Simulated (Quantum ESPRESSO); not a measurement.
# SrO: vibrational entropy S against temperature, fitted and tested on a withheld row

The database entry behind the starting cell differs from later determinations by our own check (about 0.5 % short), so it need not match the best structure at ambient conditions.

System: SrO, 1 Sr and 1 O in the cell, space group Fm-3m. Cell as run: a = 3.579, b = 3.579, c = 3.579 Å, angles 60.0, 60.0, 60.0°, 2 atoms. From the study “SrO (Fm-3m): phonons by linear response”.

Method: DFT LDA, scalar-relativistic, plane waves, PseudoDojo norm-conserving pseudopotentials (Quantum ESPRESSO 7.5). Settings shared by all rows: cutoff 84 Ry, 8×8×8 k-mesh, fixed occupations, 4×4×4 q-mesh, acoustic sum rule “simple”, DOS mesh 15×15×15. These are harmonic frequencies at zero temperature: anharmonic shifts and linewidths and thermal expansion are left out.

Harmonic thermodynamic functions per atom, summed over the density of states scaled to three modes an atom; melting is ignored.

The table, with one value held back:

```csv
temperature (K),vibrational entropy S (J/mol-atom/K)
0,0.00
50,1.60
100,7.06
200,18.24
300,26.81
400,?
500,38.68
600,43.07
700,46.82
800,50.09
900,52.98
1000,55.58
```

**Question.** What vibrational entropy S should the row at temperature = 400 K hold? Fit a suitable law to the other rows.

**Law.** At high temperature the harmonic entropy is S = 3R [ln(T/θ₀) + 1] + b/T², with kθ₀ the geometric mean of ħω, so S − 3R ln T is a straight line in 1/T² (3R = 24.943 J/(mol K), T in K). Only rows from 300 K up are used. In symbols, S − 3R ln T = c0 + c1 (10⁴/T²), with vibrational entropy S in J/mol-atom/K.

**Fit.** Least squares on 7 rows: the means are 0.0338953 for 10⁴/T² and -116.42 for S − 3R ln T; the sums about the means are Sxx = 0.00758787 and Sxy = 0.0945074. So c1 = Sxy/Sxx = 12.4551 and c0 = -116.42 − c1 × 0.0338953 = -116.842.

```
temperature (K)    10⁴/T²  S − 3R ln T  computed     fit  computed − fit
            300   0.11111    -115.4617     26.81  26.814          -0.004
            500      0.04    -116.3335     38.68  38.670           0.010
            600  0.027778    -116.4912     43.07  43.065           0.005
            700  0.020408    -116.5862     46.82  46.818           0.002
            800  0.015625    -116.6469     50.09  50.090           0.000
            900  0.012346    -116.6949     52.98  52.987          -0.007
           1000      0.01    -116.7229     55.58  55.585          -0.005
```

The intercept is 3R (1 − ln θ₀), so θ₀ = exp(1 − c0/3R) = 294 K, or 204 cm⁻¹.

**Prediction.** At temperature = 400 K, 10⁴/T² = 0.0625, the fit gives S − 3R ln T = -116.0636, so the law predicts 33.384 J/mol-atom/K. The computed value is 33.40 J/mol-atom/K, 0.016 above the prediction (under 0.1 % of it). The row lies between fitted rows, so this is an interpolation.

Measured cost of this study's runs, whether or not they are used above (LDA, SrO, 2 atoms, k-mesh 8×8×8, cutoff 84 Ry), on shared hosts:

| program | run | q-mesh | hardware | wall time |
| --- | --- | --- | --- | --- |
| Quantum ESPRESSO's pw.x | SCF | – | 4 MPI ranks of Intel Xeon Platinum 8488C (Sapphire Rapids) | 5.2 s |
| Quantum ESPRESSO's ph.x | phonons by linear response | 4×4×4 | 4 MPI ranks of Intel Xeon Platinum 8488C (Sapphire Rapids) | 23 min |
| Quantum ESPRESSO's matdyn.x | phonon density of states | 4×4×4 | 1 thread of Intel Xeon Platinum 8488C (Sapphire Rapids) | 4.3 s |

Each time is that of one step. Some steps read the files of earlier runs, which need not all be listed here.

[Host names and launcher messages were left out of these logs when they were recorded.]

[Logs are printed without paths, hosts, clocks, repeated set-up lines and the standing remarks that a program may print on its own settings, such as how far it seeks lower states.]

[Hosts, paths, dates, database ids (printed as entryN), source tags and the programs' standing remarks are cut or masked in the printed files.]
